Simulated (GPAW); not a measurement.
Planning a run of GPAW 26.7.0 on FeAs2 (Lollingite). The input:

```python
import json
import numpy as np
from gpaw.mpi import world
from gpaw import GPAW

calc = GPAW('gs.gpw').fixed_density(kpts={'size': (4, 4, 6), 'gamma': True},
    nbands=137,
    convergence={'bands': 118},
    txt='nscf.txt')
calc.write('full.gpw', mode='all')
res = {}
kpts = calc.get_ibz_k_points()
res['kpts'] = kpts
res['eigenvalues'] = [calc.get_eigenvalues(kpt=k) for k in range(len(kpts))]
res['n_electrons'] = calc.get_number_of_electrons()

if world.rank == 0:
    with open('result.json', 'w') as f:
        json.dump(res, f, default=lambda x: x.tolist())
```

```sh
mpirun -n 4 gpaw python run.py
```

The stored states that it reads are on a 4×4×6 mesh. The structure is orthorhombic, space group Pnnm (No. 58). Conventional cell: a = 5.301 Å, b = 5.986 Å, c = 2.882 Å, α = 90.00°, β = 90.00°, γ = 90.00°. Nearest to Fe lie 6 As at 2.36 to 2.39 Å. Nearest to As lie 3 Fe at 2.36 to 2.39 Å and 1 As at 2.49 Å. Farther neighbours are not listed.

How long will it take on 4 MPI ranks of Arm Neoverse V2, shared host, and how much memory?

It took 2.2 min; on shared hardware allow 65 s to 4.3 min. Peak host memory was 1.1 GiB.

[Paths, hosts, dates, memory and timing lines, banners, echoed tables and standing remarks are left out of the program output.]

[Logs are printed without paths, hosts, clocks, repeated set-up lines and the standing remarks that a program may print on its own settings, such as how far it seeks lower states.]

[Runs of the session that timed out or met a known fault of the program may be left out.]

[Hosts, paths, dates, database ids (printed as entryN), source tags and the programs' standing remarks are cut or masked in the printed files.]
